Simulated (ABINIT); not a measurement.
# GaS (P6_3/mmc): G0W0 in ABINIT against the bands in the self-energy

Aim: move the bands in the self-energy of a G0W0 run on GaS (P6_3/mmc) over a wide range.

Method: PBE and many-body steps on it, plane waves, in ABINIT 10.8.3.

## (1) Starting point

It takes space group P6_3/mmc (No. 194, hexagonal). The conventional cell has a = 3.585 Å, b = 3.585 Å, c = 15.500 Å, α = 90.00°, β = 90.00°, γ = 120.00°. Ga has 3 S at 2.34 Å and 1 Ga at 2.48 Å nearest. S has 3 Ga at 2.34 Å nearest. Farther neighbours and most contacts between anions are not listed.

The cell and positions come from the Crystallography Open Database and are kept as given unless a step says otherwise.

## (2) Screening, 3×3×1 mesh, 429 bands, screening to 176.9 eV

This step: ABINIT 10.8.3; RPA screening on PBE, plane waves, norm-conserving pseudopotentials.

The RPA dielectric matrix is built and inverted for each q.

run.abi reads:

```
acell 3*1.0 Angstrom
rprim 
  3.585000000019 -0.000000000004 0.000000000000
  -1.792500000006 3.104701072586 0.000000000000
  0.000000000000 0.000000000000 15.500000000000
ntypat 2
znucl 31 16
natom 8
typat 1 1 1 1 2 2 2 2
xred 
  0.333333333333 0.666666666667 0.170000000000
  0.666666666667 0.333333333333 0.670000000000
  0.333333333333 0.666666666667 0.330000000000
  0.666666666667 0.333333333333 0.830000000000
  0.333333333333 0.666666666667 0.600000000000
  0.666666666667 0.333333333333 0.100000000000
  0.333333333333 0.666666666667 0.900000000000
  0.666666666667 0.333333333333 0.400000000000
pp_dirpath "pseudos"
pseudos "Ga.upf, S.upf"
ecut 36
ngkpt 3 3 1
nshiftk 1
shiftk 0 0 0
kptopt 1
chksymbreak 0
istwfk *1
occopt 1
irdwfk 1
optdriver 3
nband 429
ecuteps 6.5
inclvkb 2
awtr 1
symchi 1
indata_prefix "in"
outdata_prefix "out"
tmpdata_prefix "tmp"
```

The run is started by

```console
$ OMP_NUM_THREADS=1 mpirun -n 8 abinit run.abi > log
```

What it wrote:

```text
.Version 10.8.3 of ABINIT. v10.8.2 released Aug 2026.

 Symmetries : space group P6_3/m m c (#194); Bravais hP (primitive hexag.)
[... echo of the input left out ...]
== DATASET  1 ==================================================================
-   mpi_nproc: 8, omp_nthreads: 1 (-1 if OMP is not activated)

--- !DatasetInfo
iteration_state: {dtset: 1, }
dimensions: {natom: 8, nkpt: 3, mband: 429, nsppol: 1, nspinor: 1, nspden: 1, mpw: 12039, }
cutoff_energies: {ecut:  36.0, pawecutdg:  -1.0, }
electrons: {nelect:   7.60000000E+01, charge:   0.00000000E+00, occopt:   1.00000000E+00, tsmear:   1.00000000E-02, }

 SCREENING: Calculation of the susceptibility and dielectric matrices

 Based on a program developped by R.W. Godby, V. Olevano, G. Onida, and L. Reining.
 Incorporated in ABINIT by V. Olevano, G.-M. Rignanese, and M. Torrent.
.Using double precision arithmetic ; gwpc =  8

[... cell and pseudopotentials left out ...]
--------------------------------------------------------------------------------

 ==== K-mesh for the wavefunctions ====
 Number of points in the irreducible wedge :     3
[... list of points left out ...]
 Together with 24 symmetry operations and time-reversal symmetry
 yields     9 points in the full Brillouin Zone.

 ==== Q-mesh for the screening function ====
 Number of points in the irreducible wedge :     3
[... list of points left out ...]
 Together with 24 symmetry operations and time-reversal symmetry
 yields     9 points in the full Brillouin Zone.

 setmesh: FFT mesh size selected  =    24x   24x  120
          total number of points  =        69120

 vcoul_init : cutoff-mode = AUXILIARY_FUNCTION
 q-points for optical limit:   1
     1)      0.000010    0.000020    0.000030

- screening: taking advantage of time-reversal symmetry
- Maximum band index for partially occupied states nbvw = 38
- Remaining bands to be divided among processors   nbcw = 391
- Number of bands treated by each node ~48

 Number of electrons calculated from density =   76.0000; Expected =   76.0000
 average of density, n =  0.065279
 r_s =    1.5407
 omega_plasma =   24.6458 [eV]

 calculating chi0 at frequencies [eV] :
  1    0.000000E+00    0.000000E+00
  2    0.000000E+00    2.464585E+01

--------------------------------------------------------------------------------
  q-point number  1        q = ( 0.000000, 0.000000, 0.000000) [r.l.u.]
--------------------------------------------------------------------------------
[... chi0 elements left out ...]
 For q-point:  0.000010 0.000020 0.000030
  dielectric constant =   9.6858
  dielectric constant without local fields =  11.1015

  Average fulfillment of the sum rule on Im[epsilon] for q-point    1 :     78.89  [%]
[... wings left out ...]
  q-point number  2        q = ( 0.333333, 0.000000, 0.000000) [r.l.u.]
--------------------------------------------------------------------------------
[... chi0 elements left out ...]
  Average fulfillment of the sum rule on Im[epsilon] for q-point    2 :     75.03  [%]

 [... 1 further q-points ...]
```

It took 3.8 min on 8 MPI ranks of AMD EPYC 7R43, shared host; peak memory 4.3 GiB.

This step gave:

```
ε∞ with local fields, on this mesh, along the program's q direction : 9.686
the same without local fields                                       : 11.10
plasma frequency                                                    : 24.65 eV
plane waves in the screening matrix                                 : 909
```

Local fields lower ε∞ by 13 %. On a Γ-centred mesh this coarse the value itself is usually too large, while a short band sum pulls it down.

## (3) 46 bands

This step: G0W0 on PBE, plane waves, norm-conserving pseudopotentials.

Edit run.abi of step 2 so:

```diff
@@ -29,8 +29,15 @@
 irdwfk 1
-optdriver 3
-nband 429
+optdriver 4
+nband 46
+gwcalctyp 0
+ecutsigx 36
+symsigma 1
+nkptgw 1
+kptgw 
+  0.0000000000 0.0000000000 0.0000000000
+bdgw 
+  36 40
 ecuteps 6.5
-inclvkb 2
-awtr 1
-symchi 1
+irdscr 1
+ppmodel 1
 indata_prefix "in"
```

What it wrote:

```text
.Version 10.8.3 of ABINIT. v10.8.2 released Aug 2026.

 Symmetries : space group P6_3/m m c (#194); Bravais hP (primitive hexag.)
[... echo of the input left out ...]
== DATASET  1 ==================================================================
-   mpi_nproc: 8, omp_nthreads: 1 (-1 if OMP is not activated)

--- !DatasetInfo
iteration_state: {dtset: 1, }
dimensions: {natom: 8, nkpt: 3, mband: 46, nsppol: 1, nspinor: 1, nspden: 1, mpw: 12039, }
cutoff_energies: {ecut:  36.0, pawecutdg:  -1.0, }
electrons: {nelect:   7.60000000E+01, charge:   0.00000000E+00, occopt:   1.00000000E+00, tsmear:   1.00000000E-02, }

 SIGMA: Calculation of the GW corrections

 Based on a program developped by R.W. Godby, V. Olevano, G. Onida, and L. Reining.
 Incorporated in ABINIT by V. Olevano, G.-M. Rignanese, and M. Torrent.
.Using double precision arithmetic ; gwpc =  8

[... cell and pseudopotentials left out ...]
--------------------------------------------------------------------------------

 ==== K-mesh for the wavefunctions ====
 Number of points in the irreducible wedge :     3
[... list of points left out ...]
 Together with 24 symmetry operations and time-reversal symmetry
 yields     9 points in the full Brillouin Zone.

 ==== Q-mesh for screening function ====
 Number of points in the irreducible wedge :     3
[... list of points left out ...]
 Together with 24 symmetry operations and time-reversal symmetry
 yields     9 points in the full Brillouin Zone.

 vcoul_init : cutoff-mode = AUXILIARY_FUNCTION
 q-points for optical limit:   1
     1)      0.000010    0.000020    0.000030
 setmesh: FFT mesh size selected  =    32x   32x  160
          total number of points  =       163840

 Number of electrons calculated from density =   76.0000; Expected =   76.0000
 average of density, n =  0.065279
 r_s =    1.5407
 omega_plasma =   24.6458 [eV]

 === KS Band Gaps ===
  >>>> For spin  1
   Minimum direct gap =   1.6510 [eV], located at k-point      :   0.0000  0.0000  0.0000
   Fundamental gap    =   1.6510 [eV], Top of valence bands at :   0.0000  0.0000  0.0000
                                       Bottom of conduction at :   0.0000  0.0000  0.0000
 SIGMA fundamental parameters:
 PLASMON POLE MODEL  1
 number of plane-waves for SigmaX                12001
 number of plane-waves for SigmaC and W            909
 number of plane-waves for wavefunctions         12001
 number of bands                                    46
 number of independent spin polarizations            1
 number of spinorial components                      1
 number of k-points in IBZ                           3
 number of q-points in IBZ                           3
 number of symmetry operations                      24
 number of k-points in BZ                            9
 number of q-points in BZ                            9
 number of frequencies for dSigma/dE                 9
 frequency step for dSigma/dE [eV]                0.25
 number of omega for Sigma on real axis              0
 max omega for Sigma on real axis  [eV]           0.00
 zcut for avoiding poles [eV]                     0.10

 EPSILON^-1 parameters (SCR file):
 dimension of the eps^-1 matrix on file            909
 dimension of the eps^-1 matrix used               909
 number of plane-waves for wavefunctions         12001
 number of bands                                   429
 number of q-points in IBZ                           3
 number of frequencies                               2
 number of real frequencies                          1
 number of imag frequencies                          1

 matrix elements of self-energy operator (all in [eV])

 Perturbative Calculation

--- !SelfEnergy_ee
iteration_state: {dtset: 1, }
kpoint     : [   0.000,    0.000,    0.000, ]
spin       : 1
KS_gap     :    1.651
QP_gap     :    2.779
Delta_QP_KS:    1.128
data: !SigmaeeData |
     Band     E0 <VxcDFT>   SigX SigC(E0)      Z dSigC/dE  Sig(E)    E-E0       E
       36   2.292 -13.993 -17.169   4.750   0.808  -0.238 -12.722   1.271   3.562
       37   2.292 -13.993 -17.169   4.750   0.808  -0.238 -12.722   1.271   3.562
       38   3.710 -13.127 -15.447   3.801   0.816  -0.225 -11.918   1.209   4.919
       39   5.361 -12.227  -7.850  -1.583   0.837  -0.195  -9.890   2.337   7.698
       40   6.061 -12.630  -8.049  -1.565   0.833  -0.201 -10.118   2.512   8.573

== END DATASET(S) ==============================================================
================================================================================

 -outvars: echo values of variables after computation  --------
           etotal      0.0000000000E+00
            nband          46
             nkpt           3
          spgroup         194
 [... the other variables as echoed above ...]

 Calculation completed.
```

Elapsed: 16 s, on 8 MPI ranks; peak memory 2.8 GiB.

Numbers from this step:

```
G0W0 gap on the points computed              : 2.779 eV
starting gap on the mesh                     : 1.651 eV
k of the valence top                         : 0, 0, 0
k of the conduction bottom                   : 0, 0, 0
Z at the valence top                         : 0.816
Z at the conduction bottom                   : 0.837
least direct G0W0 gap on the computed points : 2.779 eV
```

## (4) 50 bands

Edit run.abi of step 3 so:

```diff
@@ -30,3 +30,3 @@
 optdriver 4
-nband 46
+nband 50
 gwcalctyp 0
```

What it wrote:

```text
.Version 10.8.3 of ABINIT. v10.8.2 released Aug 2026.

 Symmetries : space group P6_3/m m c (#194); Bravais hP (primitive hexag.)
[... echo of the input left out ...]
== DATASET  1 ==================================================================
-   mpi_nproc: 8, omp_nthreads: 1 (-1 if OMP is not activated)

--- !DatasetInfo
iteration_state: {dtset: 1, }
dimensions: {natom: 8, nkpt: 3, mband: 50, nsppol: 1, nspinor: 1, nspden: 1, mpw: 12039, }
cutoff_energies: {ecut:  36.0, pawecutdg:  -1.0, }
electrons: {nelect:   7.60000000E+01, charge:   0.00000000E+00, occopt:   1.00000000E+00, tsmear:   1.00000000E-02, }

 SIGMA: Calculation of the GW corrections

 Based on a program developped by R.W. Godby, V. Olevano, G. Onida, and L. Reining.
 Incorporated in ABINIT by V. Olevano, G.-M. Rignanese, and M. Torrent.
.Using double precision arithmetic ; gwpc =  8

[... cell and pseudopotentials left out ...]
--------------------------------------------------------------------------------

 ==== K-mesh for the wavefunctions ====
 Number of points in the irreducible wedge :     3
[... list of points left out ...]
 Together with 24 symmetry operations and time-reversal symmetry
 yields     9 points in the full Brillouin Zone.

 ==== Q-mesh for screening function ====
 Number of points in the irreducible wedge :     3
[... list of points left out ...]
 Together with 24 symmetry operations and time-reversal symmetry
 yields     9 points in the full Brillouin Zone.

 vcoul_init : cutoff-mode = AUXILIARY_FUNCTION
 q-points for optical limit:   1
     1)      0.000010    0.000020    0.000030
 setmesh: FFT mesh size selected  =    32x   32x  160
          total number of points  =       163840

 Number of electrons calculated from density =   76.0000; Expected =   76.0000
[...]
number of q-points in IBZ                           3
 number of symmetry operations                      24
 number of k-points in BZ                            9
 number of q-points in BZ                            9
 number of frequencies for dSigma/dE                 9
 frequency step for dSigma/dE [eV]                0.25
 number of omega for Sigma on real axis              0
 max omega for Sigma on real axis  [eV]           0.00
 zcut for avoiding poles [eV]                     0.10

 EPSILON^-1 parameters (SCR file):
 dimension of the eps^-1 matrix on file            909
 dimension of the eps^-1 matrix used               909
 number of plane-waves for wavefunctions         12001
 number of bands                                   429
 number of q-points in IBZ                           3
 number of frequencies                               2
 number of real frequencies                          1
 number of imag frequencies                          1

 matrix elements of self-energy operator (all in [eV])

 Perturbative Calculation

--- !SelfEnergy_ee
iteration_state: {dtset: 1, }
kpoint     : [   0.000,    0.000,    0.000, ]
spin       : 1
KS_gap     :    1.651
QP_gap     :    2.699
Delta_QP_KS:    1.048
data: !SigmaeeData |
     Band     E0 <VxcDFT>   SigX SigC(E0)      Z dSigC/dE  Sig(E)    E-E0       E
       36   2.292 -13.993 -17.169   4.513   0.803  -0.246 -12.920   1.073   3.365
       37   2.292 -13.993 -17.169   4.513   0.803  -0.246 -12.920   1.073   3.365
       38   3.710 -13.127 -15.447   3.687   0.814  -0.229 -12.014   1.113   4.823
       39   5.361 -12.227  -7.850  -1.779   0.832  -0.202 -10.066   2.161   7.522
       40   6.061 -12.630  -8.049  -1.706   0.829  -0.206 -10.246   2.385   8.446

== END DATASET(S) ==============================================================
================================================================================

 -outvars: echo values of variables after computation  --------
           etotal      0.0000000000E+00
            nband          50
             nkpt           3
          spgroup         194
 [... the other variables as echoed above ...]

 Calculation completed.
```

The job ended after 15 s (8 MPI ranks; peak memory 2.8 GiB).

Numbers from this step:

| Item | Value |
| --- | --- |
| G0W0 gap on the points computed | 2.699 eV |
| starting gap on the mesh | 1.651 eV |
| k of the valence top | 0, 0, 0 |
| k of the conduction bottom | 0, 0, 0 |
| Z at the valence top | 0.814 |
| Z at the conduction bottom | 0.832 |
| least direct G0W0 gap on the computed points | 2.699 eV |

## (5) 73 bands

Edit run.abi of step 4 so:

```diff
@@ -30,3 +30,3 @@
 optdriver 4
-nband 50
+nband 73
 gwcalctyp 0
```

What it wrote:

```text
.Version 10.8.3 of ABINIT. v10.8.2 released Aug 2026.

 Symmetries : space group P6_3/m m c (#194); Bravais hP (primitive hexag.)
[... echo of the input left out ...]
== DATASET  1 ==================================================================
-   mpi_nproc: 8, omp_nthreads: 1 (-1 if OMP is not activated)

--- !DatasetInfo
iteration_state: {dtset: 1, }
dimensions: {natom: 8, nkpt: 3, mband: 73, nsppol: 1, nspinor: 1, nspden: 1, mpw: 12039, }
cutoff_energies: {ecut:  36.0, pawecutdg:  -1.0, }
electrons: {nelect:   7.60000000E+01, charge:   0.00000000E+00, occopt:   1.00000000E+00, tsmear:   1.00000000E-02, }

 SIGMA: Calculation of the GW corrections

 Based on a program developped by R.W. Godby, V. Olevano, G. Onida, and L. Reining.
 Incorporated in ABINIT by V. Olevano, G.-M. Rignanese, and M. Torrent.
.Using double precision arithmetic ; gwpc =  8

[... cell and pseudopotentials left out ...]
--------------------------------------------------------------------------------

 ==== K-mesh for the wavefunctions ====
 Number of points in the irreducible wedge :     3
[... list of points left out ...]
 Together with 24 symmetry operations and time-reversal symmetry
 yields     9 points in the full Brillouin Zone.

 ==== Q-mesh for screening function ====
 Number of points in the irreducible wedge :     3
[... list of points left out ...]
 Together with 24 symmetry operations and time-reversal symmetry
 yields     9 points in the full Brillouin Zone.

 vcoul_init : cutoff-mode = AUXILIARY_FUNCTION
 q-points for optical limit:   1
     1)      0.000010    0.000020    0.000030
 setmesh: FFT mesh size selected  =    32x   32x  160
          total number of points  =       163840

 Number of electrons calculated from density =   76.0000; Expected =   76.0000
[...]
number of q-points in IBZ                           3
 number of symmetry operations                      24
 number of k-points in BZ                            9
 number of q-points in BZ                            9
 number of frequencies for dSigma/dE                 9
 frequency step for dSigma/dE [eV]                0.25
 number of omega for Sigma on real axis              0
 max omega for Sigma on real axis  [eV]           0.00
 zcut for avoiding poles [eV]                     0.10

 EPSILON^-1 parameters (SCR file):
 dimension of the eps^-1 matrix on file            909
 dimension of the eps^-1 matrix used               909
 number of plane-waves for wavefunctions         12001
 number of bands                                   429
 number of q-points in IBZ                           3
 number of frequencies                               2
 number of real frequencies                          1
 number of imag frequencies                          1

 matrix elements of self-energy operator (all in [eV])

 Perturbative Calculation

--- !SelfEnergy_ee
iteration_state: {dtset: 1, }
kpoint     : [   0.000,    0.000,    0.000, ]
spin       : 1
KS_gap     :    1.651
QP_gap     :    2.569
Delta_QP_KS:    0.918
data: !SigmaeeData |
     Band     E0 <VxcDFT>   SigX SigC(E0)      Z dSigC/dE  Sig(E)    E-E0       E
       36   2.292 -13.993 -17.169   3.567   0.786  -0.272 -13.686   0.307   2.599
       37   2.292 -13.993 -17.169   3.567   0.786  -0.272 -13.686   0.307   2.599
       38   3.710 -13.127 -15.447   2.681   0.795  -0.258 -12.840   0.287   3.997
       39   5.361 -12.227  -7.850  -2.886   0.808  -0.237 -11.022   1.205   6.565
       40   6.061 -12.630  -8.049  -2.850   0.805  -0.242 -11.237   1.393   7.454

== END DATASET(S) ==============================================================
================================================================================

 -outvars: echo values of variables after computation  --------
           etotal      0.0000000000E+00
            nband          73
             nkpt           3
          spgroup         194
 [... the other variables as echoed above ...]

 Calculation completed.
```

Elapsed: 20 s, on 8 MPI ranks; peak memory 2.9 GiB; 2.6 min of CPU time.

This step gave:

| Quantity | Value |
| --- | --- |
| G0W0 gap on the points computed | 2.568 eV |
| starting gap on the mesh | 1.651 eV |
| k of the valence top | 0, 0, 0 |
| k of the conduction bottom | 0, 0, 0 |
| Z at the valence top | 0.795 |
| Z at the conduction bottom | 0.808 |
| least direct G0W0 gap on the computed points | 2.568 eV |

[end of part 1 of 2]

[Paths, hosts, dates, memory and timing lines, banners, echoed tables and standing remarks are left out of the program output.]

[Logs are printed without paths, hosts, clocks, repeated set-up lines and the standing remarks that a program may print on its own settings, such as how far it seeks lower states.]

[Runs of the session that timed out or met a known fault of the program may be left out.]

[Hosts, paths, dates, database ids (printed as entryN), source tags and the programs' standing remarks are cut or masked in the printed files.]

[G0W0 gaps are taken among the corrected bands and points alone; a level outside them can change the order at an edge.]

[Where the unnamed code stands beside ABINIT at settings called matched, ABINIT's density can come from a denser mesh and the files from another edition; pairs whose starting gaps differed by over 0.03 eV were left out, so agreement reads better than it is.]
